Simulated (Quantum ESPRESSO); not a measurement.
# Phonon transport in NaCl (Fm-3m) with pw.x and phono3py, part 4 of 5

Aim: the lattice thermal conductivity of NaCl, from forces on displaced supercells.

Experimental results on record:
- thermal conductivity 7.1 W/m/K near room temperature (given in “Combining the AFLOW GIBBS and Elastic Libraries to efficiently and robustly screen thermo-mechanical properties of solids”, 2017, arXiv:1611.05714)
- thermal conductivity 7.1 W/m/K near room temperature (given in “Predicting the lattice thermal conductivity of solids by solving the Boltzmann transport equation: AFLOW - AAPL an automated, accurate and efficient framework”, 2017, arXiv:1611.05481)

Quantum ESPRESSO 7.5; DFT PBEsol, scalar-relativistic, plane waves, GBRV ultrasoft pseudopotentials.

So far. Step 3 (Finding the static equilibrium): After the last step pw.x solved the final cell once more on a basis chosen for it, which moves the energy without moving the atoms. Step 4 (Ground state at this cell): On a basis chosen for the relaxed cell the pressure is 0.0030 GPa, small enough for phonons. The relaxed cell has a = 5.608 Å (conventional setting).

The database entry behind the starting cell differs from later determinations by our own check (an axis about 0.4 % short against later determinations), so it need not match the best structure at ambient conditions.

### Step 5. Born charges and dielectric tensor

In a polar crystal the Born charges and ε∞ give the long-range dipole term that a finite supercell misses. They are those of this k-mesh and were not tested on a denser one; where the gap is small they converge slowly, and the LO modes with them.

The input, ph.in:

```
phonons
 &inputph
    prefix='x',
    outdir='./tmp',
    fildyn='x.dyn',
    tr2_ph=1.0d-18,
    epsil=.true.,
 /
0.000000000 0.000000000 0.000000000
```

The input, scf.in:

```
 &control
    calculation='scf',
    prefix='x',
    outdir='./tmp',
    pseudo_dir='./pseudo',
    tprnfor=.true.,
    tstress=.true.,
 /
 &system
    ibrav=0,
    nat=2,
    ntyp=2,
    ecutwfc=45.0,
    ecutrho=270.0,
    occupations='fixed',
    nbnd=10,
 /
 &electrons
    conv_thr=1.0d-12,
    mixing_beta=0.7,
    electron_maxstep=100,
 /
ATOMIC_SPECIES
 Na     22.9898  Na.upf
 Cl     35.4500  Cl.upf
CELL_PARAMETERS angstrom
     0.000000000    2.804000000    2.804000000
     2.804000000    0.000000000    2.804000000
     2.804000000    2.804000000    0.000000000
ATOMIC_POSITIONS crystal
 Na     0.000000000   0.000000000   0.000000000
 Cl     0.500000000   0.500000000   0.500000000
K_POINTS automatic
 8 8 8 0 0 0
```

Started as:

```
$ OMP_NUM_THREADS=1 mpirun -n 8 ph.x -nk 8 -in ph.in > ph.out
```

Output:

```text
[banner, memory and clock lines left out]
Program PHONON v.7.5

     ./tmp/x.save/

     IMPORTANT: XC functional enforced from input :
     Exchange-correlation= PBESOL
                           (   1   4  10   8   0   0   0)
     Any further DFT definition will be discarded
     Please, verify this is what you really want

     G-vector sticks info

     negative rho (up, down):  1.475E-02 0.000E+00
     Reading collected, re-writing distributed wavefunctions in ./tmp/

     Number and degeneracy of irreps per q-point
       N         xq(1)         xq(2)         xq(3)   N irreps
       1   0.000000000   0.000000000   0.000000000       2
        3   3

     Calculation of q =    0.0000000   0.0000000   0.0000000

     phonons

     bravais-lattice index     =            0
     lattice parameter (alat)  =       7.4936  a.u.
     unit-cell volume          =     297.5505 (a.u.)^3
     number of atoms/cell      =            2
     number of atomic types    =            2
     kinetic-energy cut-off    =      45.0000  Ry
     charge density cut-off    =     270.0000  Ry
     convergence threshold     =      1.0E-18
     beta                      =       0.7000
     number of iterations used =            4
     Exchange-correlation= PBESOL
                           (   1   4  10   8   0   0   0)

     celldm(1)=    7.49362  celldm(2)=    0.00000  celldm(3)=    0.00000
     celldm(4)=    0.00000  celldm(5)=    0.00000  celldm(6)=    0.00000

     crystal axes: (cart. coord. in units of alat)
               a(1) = (  0.0000  0.7071  0.7071 )
               a(2) = (  0.7071  0.0000  0.7071 )
               a(3) = (  0.7071  0.7071  0.0000 )

     reciprocal axes: (cart. coord. in units 2 pi/alat)
               b(1) = ( -0.7071  0.7071  0.7071 )
               b(2) = (  0.7071 -0.7071  0.7071 )
               b(3) = (  0.7071  0.7071 -0.7071 )

     Atoms inside the unit cell:

     Cartesian axes

     site n.  atom      mass           positions (alat units)
        1  Na     22.9898   tau(    1) = (    0.00000    0.00000    0.00000  )
        2  Cl     35.4500   tau(    2) = (    0.70711    0.70711    0.70711  )

     Computing dynamical matrix for
                    q = (   0.0000000   0.0000000   0.0000000 )

     49 Sym.Ops. (with q -> -q+G )

     G cutoff =  384.0500  (  22227 G-vectors)     FFT grid: ( 40, 40, 40)
     G cutoff =  256.0333  (  12051 G-vectors)  smooth grid: ( 36, 36, 36)
     number of k points=    29
                       cart. coord. in units 2pi/alat
        k(    1) = (   0.0000000   0.0000000   0.0000000), wk =   0.0039062
        k(    2) = (   0.0883883   0.0883883  -0.0883883), wk =   0.0312500
        k(    3) = (   0.1767767   0.1767767  -0.1767767), wk =   0.0312500
        k(    4) = (   0.2651650   0.2651650  -0.2651650), wk =   0.0312500
        k(    5) = (  -0.3535534  -0.3535534   0.3535534), wk =   0.0156250
        k(    6) = (   0.1767767   0.0000000   0.0000000), wk =   0.0234375
        k(    7) = (   0.2651650   0.0883883  -0.0883883), wk =   0.0937500
        k(    8) = (   0.3535534   0.1767767  -0.1767767), wk =   0.0937500
        k(    9) = (  -0.2651650  -0.4419417   0.4419417), wk =   0.0937500
        k(   10) = (  -0.1767767  -0.3535534   0.3535534), wk =   0.0937500
        k(   11) = (  -0.0883883  -0.2651650   0.2651650), wk =   0.0937500
        k(   12) = (   0.0000000  -0.1767767   0.1767767), wk =   0.0468750
        k(   13) = (   0.3535534   0.0000000   0.0000000), wk =   0.0234375
        k(   14) = (   0.4419417   0.0883883  -0.0883883), wk =   0.0937500
        k(   15) = (  -0.1767767  -0.5303301   0.5303301), wk =   0.0937500
        k(   16) = (  -0.0883883  -0.4419417   0.4419417), wk =   0.0937500
[...]
k(   22) = (   0.3535534   0.1767767   0.0000000), wk =   0.0937500
        k(   23) = (  -0.2651650  -0.4419417   0.6187184), wk =   0.1875000
        k(   24) = (  -0.1767767  -0.3535534   0.5303301), wk =   0.0937500
        k(   25) = (  -0.1767767  -0.5303301   0.7071068), wk =   0.0937500
        k(   26) = (  -0.0883883  -0.4419417   0.6187184), wk =   0.1875000
        k(   27) = (   0.0000000  -0.3535534   0.5303301), wk =   0.0937500
        k(   28) = (  -0.7071068   0.1767767  -0.0000000), wk =   0.0468750
        k(   29) = (  -0.7071068   0.3535534   0.0000000), wk =   0.0234375

     PseudoPot. # 1 for Na read from file:
     ./pseudo/Na.upf
     Pseudo is Ultrasoft, Zval =  9.0
     Using radial grid of  819 points,  5 beta functions with:
                l(1) =   0
                l(2) =   0
                l(3) =   1
                l(4) =   1
                l(5) =   2
     Q(r) pseudized with  8 coefficients,  rinner =    1.250   1.250   1.250
                                                       1.250   1.250

     PseudoPot. # 2 for Cl read from file:
     ./pseudo/Cl.upf
     Pseudo is Ultrasoft + core correction, Zval =  7.0
     Using radial grid of  909 points,  6 beta functions with:
                l(1) =   0
                l(2) =   0
                l(3) =   1
                l(4) =   1
                l(5) =   2
                l(6) =   2
     Q(r) pseudized with  8 coefficients,  rinner =    1.300   1.300   1.300
                                                       1.300   1.300

     Mode symmetry, O_h (m-3m)  point group:

     Electric field:
     Dielectric constant
     Born effective charges as d Force / d E

     Atomic displacements:
     There are    2 irreducible representations

     Representation     1      3 modes -  To be done

     Representation     2      3 modes -  To be done

     Alpha used in Ewald sum =   2.7000

     negative rho (up, down):  1.475E-02 0.000E+00

     Electric Fields Calculation

      thresh= 1.000E-02 alpha_mix =  0.700 |ddv_scf|^2 =  1.505E-07

      thresh= 3.879E-05 alpha_mix =  0.700 |ddv_scf|^2 =  1.971E-08

      thresh= 1.404E-05 alpha_mix =  0.700 |ddv_scf|^2 =  8.420E-10

      thresh= 2.902E-06 alpha_mix =  0.700 |ddv_scf|^2 =  1.599E-12

      thresh= 1.265E-07 alpha_mix =  0.700 |ddv_scf|^2 =  3.958E-15

      thresh= 6.291E-09 alpha_mix =  0.700 |ddv_scf|^2 =  2.087E-16

      thresh= 1.445E-09 alpha_mix =  0.700 |ddv_scf|^2 =  3.733E-19

     End of electric fields calculation

          Dielectric constant in cartesian axis

          (       2.570233273       0.000000000       0.000000000 )
          (       0.000000000       2.570233273       0.000000000 )
          (       0.000000000      -0.000000000       2.570233273 )

          Effective charges (d Force / dE) in cartesian axis without acoustic sum rule applied (asr)

           atom    1  Na    Mean Z*:        1.09466
      Ex  (        1.09466       -0.00000        0.00000 )
      Ey  (       -0.00000        1.09466        0.00000 )
      Ez  (        0.00000        0.00000        1.09466 )
           atom    2  Cl    Mean Z*:       -1.09459
      Ex  (       -1.09459        0.00000        0.00000 )
      Ey  (        0.00000       -1.09459        0.00000 )
      Ez  (        0.00000        0.00000       -1.09459 )

          Effective charges Sum: Mean:        0.00007
              0.00007        0.00000        0.00000
             -0.00000        0.00007        0.00000
              0.00000        0.00000        0.00007

          Effective charges (d Force / dE) in cartesian axis with asr applied:
           atom    1  Na    Mean Z*:        1.09463
      E*x (        1.09463       -0.00000       -0.00000 )
      E*y (       -0.00000        1.09463       -0.00000 )
      E*z (       -0.00000       -0.00000        1.09463 )
           atom    2  Cl    Mean Z*:       -1.09463
      E*x (       -1.09463        0.00000        0.00000 )
      E*y (        0.00000       -1.09463        0.00000 )
      E*z (        0.00000        0.00000       -1.09463 )

     Representation #   1 modes #   1   2   3

     Self-consistent Calculation

      thresh= 1.000E-02 alpha_mix =  0.700 |ddv_scf|^2 =  3.122E-07

      thresh= 5.588E-05 alpha_mix =  0.700 |ddv_scf|^2 =  3.342E-08

      thresh= 1.828E-05 alpha_mix =  0.700 |ddv_scf|^2 =  3.401E-10

      thresh= 1.844E-06 alpha_mix =  0.700 |ddv_scf|^2 =  2.144E-12

      thresh= 1.464E-07 alpha_mix =  0.700 |ddv_scf|^2 =  9.470E-15

      thresh= 9.731E-09 alpha_mix =  0.700 |ddv_scf|^2 =  1.387E-16

      thresh= 1.178E-09 alpha_mix =  0.700 |ddv_scf|^2 =  3.820E-18

      thresh= 1.955E-10 alpha_mix =  0.700 |ddv_scf|^2 =  1.272E-20

     End of self-consistent calculation

     Convergence has been achieved

     Representation #   2 modes #   4   5   6

     Self-consistent Calculation

      thresh= 1.000E-02 alpha_mix =  0.700 |ddv_scf|^2 =  1.335E-06

      thresh= 1.156E-04 alpha_mix =  0.700 |ddv_scf|^2 =  2.562E-08

      thresh= 1.601E-05 alpha_mix =  0.700 |ddv_scf|^2 =  2.189E-09

      thresh= 4.678E-06 alpha_mix =  0.700 |ddv_scf|^2 =  5.256E-11

      thresh= 7.250E-07 alpha_mix =  0.700 |ddv_scf|^2 =  3.506E-13

      thresh= 5.921E-08 alpha_mix =  0.700 |ddv_scf|^2 =  3.458E-16

      thresh= 1.860E-09 alpha_mix =  0.700 |ddv_scf|^2 =  2.701E-17

      thresh= 5.197E-10 alpha_mix =  0.700 |ddv_scf|^2 =  1.518E-19

     End of self-consistent calculation

     Convergence has been achieved

     Number of q in the star =    1
     List of q in the star:
          1   0.000000000   0.000000000   0.000000000

          Dielectric constant in cartesian axis

          (       2.570233273       0.000000000       0.000000000 )
          (       0.000000000       2.570233273       0.000000000 )
          (       0.000000000      -0.000000000       2.570233273 )

          Effective charges (d Force / dE) in cartesian axis without acoustic sum rule applied (asr)

           atom    1  Na    Mean Z*:        1.09466
      Ex  (        1.09466       -0.00000        0.00000 )
      Ey  (       -0.00000        1.09466        0.00000 )
      Ez  (        0.00000        0.00000        1.09466 )
           atom    2  Cl    Mean Z*:       -1.09459
      Ex  (       -1.09459        0.00000        0.00000 )
      Ey  (        0.00000       -1.09459        0.00000 )
      Ez  (        0.00000        0.00000       -1.09459 )

          Effective charges Sum: Mean:        0.00007
              0.00007        0.00000        0.00000
             -0.00000        0.00007        0.00000
              0.00000        0.00000        0.00007

          Effective charges (d Force / dE) in cartesian axis with asr applied:
           atom    1  Na    Mean Z*:        1.09463
      E*x (        1.09463       -0.00000       -0.00000 )
      E*y (       -0.00000        1.09463       -0.00000 )
      E*z (       -0.00000       -0.00000        1.09463 )
           atom    2  Cl    Mean Z*:       -1.09463
      E*x (       -1.09463        0.00000        0.00000 )
      E*y (        0.00000       -1.09463        0.00000 )
      E*z (        0.00000        0.00000       -1.09463 )

     Diagonalizing the dynamical matrix

     q = (    0.000000000   0.000000000   0.000000000 )

 **************************************************************************
     freq (    1) =      -0.582534 [THz] =     -19.431247 [cm-1]
     freq (    2) =      -0.582534 [THz] =     -19.431247 [cm-1]
     freq (    3) =      -0.582534 [THz] =     -19.431247 [cm-1]
     freq (    4) =       4.976555 [THz] =     166.000017 [cm-1]
     freq (    5) =       4.976555 [THz] =     166.000017 [cm-1]
     freq (    6) =       4.976555 [THz] =     166.000017 [cm-1]
 **************************************************************************

     Mode symmetry, O_h (m-3m)  point group:

     freq (   1-   3) =        -19.4  [cm-1]   --> T_1u G_15  G_4- I
     freq (   4-   6) =        166.0  [cm-1]   --> T_1u G_15  G_4- I
```

Wall time 88 s (8 MPI ranks of Arm Neoverse N1, shared host).

Numbers from this step:

```yaml
gamma_frequencies: -19.43, -19.43, -19.43, 166, 166, 166 cm⁻¹ (negative: imaginary)
gamma_symmetry: T_1u G_15 G_4- I, T_1u G_15 G_4- I, T_1u G_15 G_4- I, T_1u G_15 G_4- I, T_1u G_15 G_4- I, T_1u G_15 G_4- I
```

ε∞:

```
2.57 0.00 0.00
0.00 2.57 0.00
0.00 0.00 2.57
```

Born charge (rows field, columns displacement), before the sum rule (e), principal values of the symmetric part by kind of site:

```csv
atom,atoms with these values,low,middle,high,mean
Na1,1,1.09,1.09,1.09,1.09
Cl2,1,-1.09,-1.09,-1.09,-1.09
```

In full for Cl2:

```
-1.09  0.00  0.00
 0.00 -1.09  0.00
 0.00  0.00 -1.09
```

The Born charges sum to zero within 7.0e-5 e; the rest is removed before use. Acoustic frequencies in this log differ from zero by the error of the sum rule, which ph.x does not impose. This version of ph.x has a suspected fault in its gradient-corrected response, so the tensors carry some doubt.

(Part 4 of 5 ends here.)

[Logs are printed without paths, hosts, clocks, repeated set-up lines and the standing remarks that a program may print on its own settings, such as how far it seeks lower states.]

[Hosts, paths, dates, database ids (printed as entryN), source tags and the programs' standing remarks are cut or masked in the printed files.]

[A step with changed settings may run another functional than the one named; its input shows which.]

[Of the runs on displaced cells, only some may be shown.]
